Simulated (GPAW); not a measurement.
Consider Li2TiO3 (Immm).

```
Ti O Li
1.0
    -1.47368    1.99365    4.53665
     1.47368   -1.99365    4.53665
     1.47368    1.99365   -4.53665
Ti O Li
1 3 2
Direct
  0.00000 0.00000 0.00000
  0.85235 0.35235 0.50000
  0.14765 0.64765 0.50000
  0.50000 0.00000 0.50000
  0.33000 0.33000 0.00000
  0.67000 0.67000 0.00000
```

Absorber: atom 1, with 6 O at 1.99 Å (octahedral, site symmetry mmm). Method: GPAW, LDA + U (Ti 3 eV), full core hole (charged cell), 12-atom cell with 5.0 Å between holes, 5×5×5 k points, dipole transitions, Gaussian full width 0.9 eV up to 4 eV, rising linearly to 3.5 eV at 25 eV.

Question: Predict the near-edge structure at the Ti L₃ edge.

Main maxima up to 30 eV above the zero (height): 0.5 eV (10.55) and 2.5 eV (5.86). At an L edge the dipole rule selects empty d (and weakly s) states on the absorber, and the strong line at the onset measures the empty part of its d band. 2p–3d multiplets, which reshape such L edges, aren't in a one-electron spectrum. The total-energy difference plus the lowest empty eigenvalue puts the zero at 457.82 eV. Two terms are added: -1.48 eV, since the hole is spin-paired here and a spin-polarised one costs that much less in the free atom (computed apart); −2.13 eV, a third of the tabulated L₂–L₃ splitting, since the scalar-relativistic hole is their mean. The photon energy is then 454.20 eV. The tabulated edge of the element is 453.8 eV. The functional and the charged cell's background leave an error of a few eV in such absolute values.

The Ti L₃ spectrum (energy from the lowest empty level; intensity scaled to a mean of 1 over the first 20 eV; polarised curves are means over the symmetry-equivalent atoms):

```csv
E (eV),isotropic,ε ∥ x,ε ∥ y,ε ∥ z
-2.0,0.00,0.00,0.00,0.00
-1.4,0.00,0.00,0.00,0.00
-0.8,0.11,0.07,0.12,0.15
-0.2,2.78,2.45,2.64,3.26
0.4,10.29,9.99,10.07,10.81
1.0,5.14,4.95,5.58,4.90
1.6,1.93,1.88,2.91,0.99
2.2,5.26,6.04,5.14,4.58
2.8,4.78,5.52,3.20,5.62
3.4,1.29,0.96,1.41,1.50
4.0,0.09,0.04,0.14,0.10
4.6,0.07,0.04,0.13,0.03
5.2,0.25,0.12,0.51,0.11
5.8,0.20,0.08,0.42,0.10
6.4,0.04,0.01,0.07,0.02
7.0,0.01,0.01,0.01,0.02
7.6,0.03,0.03,0.02,0.04
8.2,0.06,0.06,0.04,0.07
8.8,0.08,0.09,0.05,0.09
9.4,0.09,0.09,0.06,0.10
10.0,0.09,0.09,0.07,0.10
10.6,0.09,0.09,0.07,0.11
11.2,0.12,0.12,0.09,0.14
11.8,0.16,0.16,0.14,0.19
12.4,0.21,0.19,0.19,0.24
13.0,0.23,0.22,0.23,0.24
13.6,0.25,0.25,0.27,0.23
14.2,0.28,0.29,0.31,0.23
14.8,0.29,0.31,0.33,0.24
15.4,0.29,0.29,0.31,0.26
16.0,0.26,0.25,0.27,0.26
16.6,0.23,0.21,0.22,0.25
17.2,0.20,0.18,0.17,0.23
17.8,0.18,0.18,0.15,0.21
18.4,0.18,0.19,0.14,0.20
19.0,0.19,0.20,0.16,0.21
19.6,0.21,0.23,0.19,0.22
20.2,0.24,0.24,0.22,0.25
20.8,0.25,0.25,0.25,0.27
21.4,0.26,0.25,0.26,0.28
22.0,0.27,0.25,0.27,0.28
22.6,0.27,0.25,0.27,0.28
23.2,0.27,0.25,0.28,0.28
23.8,0.27,0.25,0.28,0.27
24.4,0.28,0.26,0.29,0.27
25.0,0.29,0.28,0.30,0.28
25.6,0.30,0.30,0.31,0.29
26.2,0.31,0.32,0.32,0.30
26.8,0.32,0.33,0.32,0.30
27.4,0.31,0.32,0.32,0.29
28.0,0.30,0.31,0.32,0.28
28.6,0.28,0.28,0.31,0.26
29.2,0.27,0.26,0.29,0.25
29.8,0.26,0.25,0.28,0.24
30.4,0.25,0.24,0.28,0.24
31.0,0.26,0.25,0.29,0.24
31.6,0.28,0.27,0.31,0.26
```

One-electron theory leaves out the 2p–3d multiplets that shape measured L edges of 3d elements, and the L₂ edge isn't added. The holes are only 5.0 Å apart, so the shape is probably not converged with cell size; no larger cell was run here. The mesh is coarse (0.30 Å⁻¹ between points), so small maxima may be mesh ripples. The structure is a computed Materials Project entry and may be a hypothetical form.

What the underlying runs cost (GPAW, LDA+U, Li2TiO3, cutoff 500 eV), all on 4 MPI ranks of Intel Xeon Platinum 8559C (Emerald Rapids), shared host:

| run | atoms | k-mesh | spectrum's k-mesh | empty bands | core hole | wall time |
| --- | --- | --- | --- | --- | --- | --- |
| SCF | 6 | 10×10×10 | – | – | – | 46 s |
| core-level spectrum | 12 | 4×4×4 | 5×5×5 | 77 | FCH | 54 s |

[Banner, clock and machine lines of the logs are left out without a mark of their own.]

[Logs are printed without paths, hosts, clocks, repeated set-up lines and the standing remarks that a program may print on its own settings, such as how far it seeks lower states.]

[Hosts, paths, dates, database ids (printed as entryN), source tags and the programs' standing remarks are cut or masked in the printed files.]

[Lists of maxima count a maximum above −3 eV only where it reaches 4 % of the highest in the window and stands out from its surroundings by 2 % of it (1.5 % where it reaches 55 %); shoulders and weaker maxima are passed over, and of the rest the first, up to two pre-edge ones and the few strongest are named.]
